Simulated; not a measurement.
# A failed many-body run on AgSbO3 (Fd-3m)

A first try at the G0W0 gap of AgSbO3 (Fd-3m), what the program said, and an input that works.

Program: an electronic-structure code. Level of theory: G0W0 on LDA, plane waves, PAW. Results are calculated unless marked as measured.

In doubt: one-shot GW on d or f shells is unsure, so the values of those runs are not to be relied on.

## (1) Set-up

It takes space group Fd-3m (No. 227, cubic). Conventional cell: a = 10.244 Å, b = 10.244 Å, c = 10.244 Å, α = 90.00°, β = 90.00°, γ = 90.00°. Nearest to Ag lie 6 O at 2.56 Å. Nearest to Sb lie 6 O at 1.96 Å. Nearest to O lie 2 Sb at 1.96 Å and 2 Ag at 2.56 Å. Farther neighbours and most contacts between anions are not listed.

The cell and positions come from the Crystallography Open Database and are kept as given unless a step says otherwise. Spin-orbit coupling is left out unless a step names it. The default PAW set here is soft_2. Its files were made with PBE.

## (2) First try

Input file input.yaml:

```yaml
crystal:
  lattice:
    - [0.0, 5.12212, 5.12212]
    - [5.12212, 0.0, 5.12212]
    - [5.12212, 5.12212, 0.0]
  atoms:
    - { symbol: Ag, position: [0.125, 0.125, 0.125] }
    - { symbol: Ag, position: [0.625, 0.125, 0.125] }
    - { symbol: Ag, position: [0.125, 0.125, 0.625] }
    - { symbol: Ag, position: [0.125, 0.625, 0.125] }
    - { symbol: Sb, position: [0.625, 0.625, 0.625] }
    - { symbol: Sb, position: [0.125, 0.625, 0.625] }
    - { symbol: Sb, position: [0.625, 0.625, 0.125] }
    - { symbol: Sb, position: [0.625, 0.125, 0.625] }
    - { symbol: O, position: [0.551006, 0.948994, 0.948994] }
    - { symbol: O, position: [0.698994, 0.301006, 0.698994] }
    - { symbol: O, position: [0.948994, 0.551006, 0.551006] }
    - { symbol: O, position: [0.301006, 0.698994, 0.301006] }
    - { symbol: O, position: [0.948994, 0.551006, 0.948994] }
    - { symbol: O, position: [0.698994, 0.698994, 0.301006] }
    - { symbol: O, position: [0.551006, 0.948994, 0.551006] }
    - { symbol: O, position: [0.301006, 0.301006, 0.698994] }
    - { symbol: O, position: [0.698994, 0.301006, 0.301006] }
    - { symbol: O, position: [0.948994, 0.948994, 0.551006] }
    - { symbol: O, position: [0.301006, 0.698994, 0.698994] }
    - { symbol: O, position: [0.551006, 0.551006, 0.948994] }
kpoints:
  mp_grid: { grid: [2, 2, 2] }
hamiltonian:
  xc: lda
scf:
  occupations: { method: fixed }
gw:
  n_empty_bands: 436
  ecut_chi: 10
  qp_bands: [v4, c4]
  qp_kpoints: band_edges
  screening: { model: contour_deformation }
```

Started as:

```bash
dft run input.yaml --threads 24 --pin off --max-ram 82944MiB --backend cuda --events-out ev --progress --plain --runs-dir out --devices 1 --max-vram 78GiB
```

Numbers of over 12 decimals in the logs are rounded to 6 here.

Log:

```text
GPUs: using 1 of 1 available (devices: 1).
Engine: dft, aarch64-unknown-linux-gnu
Pseudopotentials: kind: paw
Pseudopotential: Ag, paw, valence charge 19, recommended cutoff 420 eV (normal), Ag.paw
Pseudopotential: Sb, paw, valence charge 15, recommended cutoff 420 eV (normal), Sb.paw
Pseudopotential: O, paw, valence charge 6, recommended cutoff 420 eV (normal), O.paw
Functional definition: SPW92
  exchange = slater_x
  correlation = pw_c
[...]
Crystal: 20 atoms, lattice volume = 268.769 Å³
Basis set: ecut = 420 eV, 5209 PW (Γ)
Bands: 125, of which v1, the nominal top of the filled ones, is band 104 counted from 1 (103 counted from 0)
Symmetry: 48 space group operations
Space group: Fd-3m (ITA 227), of the structure as read, at distance tolerance 6.5e-5 Å
k-points: 3 of 8
Non-local potential: Ag, projectors of the file, l = 0: 3, l = 1: 2, l = 2: 2, l = 3: 1
Non-local potential: Sb, projectors of the file, l = 0: 2, l = 1: 2, l = 2: 2, l = 3: 2
Non-local potential: O, projectors of the file, l = 0: 2, l = 1: 2, l = 2: 1
PAW form: soft (Blöchl's): semilocal exchange-correlation on the pseudo side does not see the compensation charge
PAW frozen core: Ag, regenerated for the run's functional, and the local potential with it (the file was generated under x = pbe(κ = 0.804, μ = 0.219515), c = pbe(β = 0.066725))
PAW frozen core: Sb, regenerated for the run's functional, and the local potential with it (the file was generated under x = pbe(κ = 0.804, μ = 0.219515), c = pbe(β = 0.066725))
PAW frozen core: O, regenerated for the run's functional, and the local potential with it (the file was generated under x = pbe(κ = 0.804, μ = 0.219515), c = pbe(β = 0.066725))
PAW one-centre angular grid: Ag, 590 points (default); XC on 64 Gauss nodes
PAW one-centre angular grid: Sb, 590 points (default); XC on 64 Gauss nodes
PAW one-centre angular grid: O, 110 points (default); XC on 64 Gauss nodes
Initial density: superposition of atomic densities (neutral atoms: chi_scale 0, normalization atom), corrected by the library's trained network
Initial wavefunctions: pseudopotential atomic-orbital guess
[...]
Functional: x = slater, c = lda
SCF iter   1: F=—  HF=-61827.770398 eV  |F-HF|=—  |Δ(HF+E_count)|=         —  Δρ=1.69e-2  dr2=6.41e-1  ethr=1.77e-3  ⟨swp⟩=4.0  Hψ=1318  notcnv=0  defer=57
preconditioner: auto → Resta (q_TF=auto, 2.614 Å⁻¹)  ε∞=4.0  [insulator: Δε(μ)=0.229 eV  Ē_g=17.418 eV  n_scr=64 (ndim 8)  ℏωp=30.0 eV  f_vac=0.075  ε∞_Penn≈4.0]
SCF iter   2: F=—  HF=-61827.585874 eV  |F-HF|=—  |Δ(HF+E_count)|=   1.85e-1  Δρ=4.12e-3  dr2=2.02e-2  ethr=3.08e-4  ⟨swp⟩=2.0  Hψ=593  notcnv=0  defer=57
SCF iter   3: F=—  HF=-61827.579214 eV  |F-HF|=—  |Δ(HF+E_count)|=   6.66e-3  Δρ=1.92e-3  dr2=5.02e-3  ethr=9.71e-6  ⟨swp⟩=2.0  Hψ=605  notcnv=0  defer=57
SCF iter   4: F=—  HF=-61827.577373 eV  |F-HF|=—  |Δ(HF+E_count)|=   1.84e-3  Δρ=2.94e-4  dr2=2.13e-4  ethr=2.41e-6  ⟨swp⟩=3.0  Hψ=636  notcnv=0  defer=57
SCF iter   5: F=—  HF=-61827.577335 eV  |F-HF|=—  |Δ(HF+E_count)|=   3.80e-5  Δρ=1.23e-4  dr2=3.38e-5  ethr=1.02e-7  ⟨swp⟩=2.0  Hψ=634  notcnv=0  defer=40
SCF iter   6: F=—  HF=-61827.577334 eV  |F-HF|=—  |Δ(HF+E_count)|=   1.50e-6  Δρ=3.35e-5  dr2=3.51e-6  ethr=1.62e-8  ⟨swp⟩=2.0  Hψ=634  notcnv=0  defer=40
SCF iter   7: F=—  HF=-61827.577334 eV  |F-HF|=—  |Δ(HF+E_count)|=   4.79e-7  Δρ=7.01e-6  dr2=1.61e-7  ethr=1.69e-9  ⟨swp⟩=2.0  Hψ=399  notcnv=0  defer=40
SCF iter   8: F=-61827.577334 eV  HF=-61827.577334 eV  |F-HF|=2.47e-10  |Δ(HF+E_count)|=   3.13e-8  Δρ=1.19e-6  dr2=3.58e-9  ethr=4.81e-11  ⟨swp⟩=11.3  Hψ=1479  notcnv=0
SCF 1 converged in 8 iterations: F = -61827.577334 eV  dr2 = 3.58e-9
[...]
NSCF: frozen V_eff on 3 k-points
[...]
SCF converged after 8 iterations
[...]
k-point 2: bands = ["-79.6181", "-79.6181", "-79.6180", "-79.6180", "-43.3677", "-43.3677", "-43.3645", "-43.3645", "-43.1333", "-43.1333", "-43.1325", "-43.1325", "-43.1322", "-43.1322", "-43.1314", "-43.1314", "-19.6905", "-19.6905", "-19.6252", "-19.6252", "-19.6225", "-19.6225", "-19.5570", "-19.5570", "-19.3804", "-19.3804", "-19.3642", "-19.3642", "-19.3557", "-19.3557", "-19.3504", "-19.3504", "-19.3441", "- [...]
--- G₀W₀: contour deformation, 8 samples at zero and on the imaginary axis and 2 off it, 8 q-points, 436 empty bands' worth ---
  eigenvalues of the whole cell's RPA ε∞ on this k-mesh (on a slab, of 1 + 4πα/V) = 5.4326, 5.4326, 5.4326; static W/v taken at q = 0 is 0.184075
  bands read: the sum over 540 bands ends inside a degenerate multiplet in 1 slot, whose members it reads at an even weight; the widest, k=0: bands 540 to 542 (counted from 1) at 1/3 each
  gw.qp_kpoints: band_edges: 3 of 3 stored k-points solved, in 1 pass; an edge of the gap read off the rows below is read off those points alone
  `?` marks the rows in doubt; gw_qp.tsv's column doubts and the gw_qp event give each row's grounds
    ik  band        ε_KS         Σx   Σc(E_QP)       V_xc       Z   E_QP_lin       E_QP  E_QP is
     0   101      9.2500   -32.4237     4.1504   -26.7111  0.8070     7.6134     7.6877  root
     0   102      9.3574   -32.0031     4.2971   -26.0744  0.8073     7.6372     7.7258  root
     0   103      9.3574   -32.0031     4.2971   -26.0744  0.8073     7.6372     7.7258  root
     0   104      9.3574   -32.0031     4.2971   -26.0744  0.8073     7.6372     7.7258  root
     0   105      9.7209   -14.6273    -3.0138   -18.9446  0.8376    11.0541    11.0245  root
     0   106     12.0854    -4.8603    -3.4959    -9.2958  0.8310    13.0413    13.0250  root
     0   107     12.2230   -13.3232    -3.5945   -18.4614  0.8281    13.8233    13.7666  root
     0   108     14.4469   -11.0926    -4.2712   -17.1663  0.8105    16.3508    16.2495  root ?
     1   101      9.2078   -32.2095     4.1758   -26.4727  0.8063     7.5719     7.6469  root
     1   102      9.2493   -32.4641     4.2466   -26.5941  0.8057     7.5437     7.6259  root
     1   103      9.2493   -32.4641     4.2466   -26.5941  0.8057     7.5437     7.6259  root
     1   104      9.3529   -31.6999     4.2706   -25.8316  0.8077     7.6727     7.7552  root
     1   105     11.8397   -12.8380    -3.3324   -17.5138  0.8283    13.2204    13.1831  root
     1   106     12.0369   -13.6708    -3.2601   -17.8919  0.8222    13.0158    12.9979  root
     1   107     12.7303   -12.2500    -3.5616   -17.2589  0.8236    14.2266    14.1777  root
     1   108     13.5611   -15.2698    -3.8336   -21.0596  0.8221    15.6415    15.5174  root ?
[...]
2   104      9.3027   -32.1796     4.2193   -26.3786  0.8074     7.6395     7.7211  root
     2   105     12.1894   -12.9705    -3.3780   -17.4508  0.8229    13.3169    13.2917  root
     2   106     12.1894   -12.9705    -3.3780   -17.4508  0.8229    13.3169    13.2917  root
     2   107     13.0422   -14.5674    -3.6915   -20.0717  0.8242    14.9492    14.8549  root
     2   108     13.0422   -14.5674    -3.6915   -20.0717  0.8242    14.9492    14.8549  root
```

Wall time 3 s (1 × NVIDIA GB200 (shared by 2 runs) with 24 threads of Arm Neoverse V2, shared host); peak memory 1.6 GiB.

**Diagnosis.**

The run ended normally, though the input holds a fault or crude settings.

The fault: screening cutoff of 10 eV. Nearly all local fields and short-range correlation are left out.

It printed a gap of 3.27 eV, which is an artefact of the settings.

## (3) A better input

G0W0 replaces the xc potential by the self-energy, built once from these orbitals. Only a window of levels is corrected, while the sums run over the empty bands that the input names.

input.yaml: that of step 2 with these lines changed.

```diff
@@ -33,4 +33,4 @@
 gw:
-  n_empty_bands: 436
-  ecut_chi: 10
+  n_empty_bands: 420
+  ecut_chi: 78
   qp_bands: [v4, c4]
```

Log:

```text
GPUs: using 1 of 1 available (devices: 1).
[...]
Crystal: 20 atoms, lattice volume = 268.769 Å³
Basis set: ecut = 420 eV, 5209 PW (Γ)
Bands: 125, of which v1, the nominal top of the filled ones, is band 104 counted from 1 (103 counted from 0)
[... 1 set-up line as in the run before ...]
[...]
k-points: 3 of 8
[...]
SCF iter   1: F=—  HF=-61827.770398 eV  |F-HF|=—  |Δ(HF+E_count)|=         —  Δρ=1.69e-2  dr2=6.41e-1  ethr=1.77e-3  ⟨swp⟩=4.0  Hψ=1318  notcnv=0  defer=57
[...]
SCF iter   8: F=-61827.577334 eV  HF=-61827.577334 eV  |F-HF|=2.47e-10  |Δ(HF+E_count)|=   3.13e-8  Δρ=1.19e-6  dr2=3.58e-9  ethr=4.81e-11  ⟨swp⟩=11.3  Hψ=1479  notcnv=0
SCF 1 converged in 8 iterations: F = -61827.577334 eV  dr2 = 3.58e-9
[...]
NSCF: frozen V_eff on 3 k-points
[...]
SCF converged after 8 iterations
[...]
0   101      9.2500   -32.4237     5.2353   -26.7111  0.7369     8.7659     8.7727  root
     0   102      9.3574   -32.0031     5.4521   -26.0744  0.7363     8.8747     8.8809  root
     0   103      9.3574   -32.0031     5.4521   -26.0744  0.7363     8.8747     8.8809  root
     0   104      9.3574   -32.0031     5.4521   -26.0744  0.7363     8.8747     8.8809  root
     0   105      9.7209   -14.6273    -3.2733   -18.9446  0.8011    10.7807    10.7649  root
     0   106     12.0854    -4.8603    -3.8230    -9.2958  0.8116    12.7048    12.6979  root
     0   107     12.2230   -13.3232    -3.7901   -18.4614  0.7903    13.6104    13.5710  root
     0   108     14.4469   -11.0926    -4.7116   -17.1663  0.7764    15.8685    15.8090  root
[...]
2   105     12.1894   -12.9705    -3.3979   -17.4508  0.7840    13.2955    13.2718  root
     2   106     12.1894   -12.9705    -3.3979   -17.4508  0.7840    13.2955    13.2718  root
     2   107     13.0422   -14.5674    -3.9633   -20.0717  0.7825    14.6420    14.5831  root
     2   108     13.0422   -14.5674    -3.9633   -20.0717  0.7825    14.6420    14.5831  root
```

The job ended after 2.6 s (1 × NVIDIA GB200 (shared by 2 runs) with 24 threads; peak memory 1.5 GiB; 6.9 s of CPU time).

This step gave:

- bands summed: 524
- RPA ε∞ on this mesh (eigenvalues): 5.200, 5.200, 5.200
- plane waves in the screening matrix: 411
- q-points in the mesh: 8
- G0W0 gap on the mesh: 1.861 eV
- k of the valence top: 0, 0, -0.5
- k of the conduction bottom: 0, 0, 0
- starting gap on the mesh: 0.3636 eV
- Z at the valence top: 0.7364
- Z at the conduction bottom: 0.8011
- least direct G0W0 gap on the computed points: 1.884 eV

The gap on the mesh goes from 0.36 eV to 1.86 eV, a correction of +1.50 eV. Between the two edge states, bare exchange in place of the xc potential would open the gap by 10.19 eV, and correlation takes back 8.69 eV.

## (4) Results

* first try: converged after 3 s
* better run: G0W0 gap on the mesh 1.86 eV (2×2×2 mesh, 420 empty bands, screening to 78 eV)

The second run differs in: empty bands and screening cutoff (eV). Bands and cutoff are finite, so the gap is not at the basis limit. The miss can reach some tenths of an eV and take either sign; the mesh is an error of its own. The 2×2×2 mesh is coarse for this cell (its supercell is 14 Å along the shortest edge). The RPA ε∞ on it, from the LDA start, is 5.20; such meshes misread the long-range screening, most where the gap is narrow. A d shell, filled or nearly so, lies near the gap. One-shot GW converges very slowly in bands there, not always from below, and on a semilocal start the gap tends to come out low; starts rich in exact exchange can overshoot instead. The many-body steps are scalar-relativistic: spin-orbit coupling is not in them.

[Paths, hosts, dates, memory and timing lines, banners, echoed tables and standing remarks are left out of the program output.]

[Logs are printed without paths, hosts, clocks, repeated set-up lines and the standing remarks that a program may print on its own settings, such as how far it seeks lower states.]

[Runs of the session that timed out or met a known fault of the program may be left out.]

[Cells called generated may have been cut or substituted from an entry of the Crystallography Open Database or the Materials Project.]

[Hosts, paths, dates, database ids (printed as entryN), source tags and the programs' standing remarks are cut or masked in the printed files.]
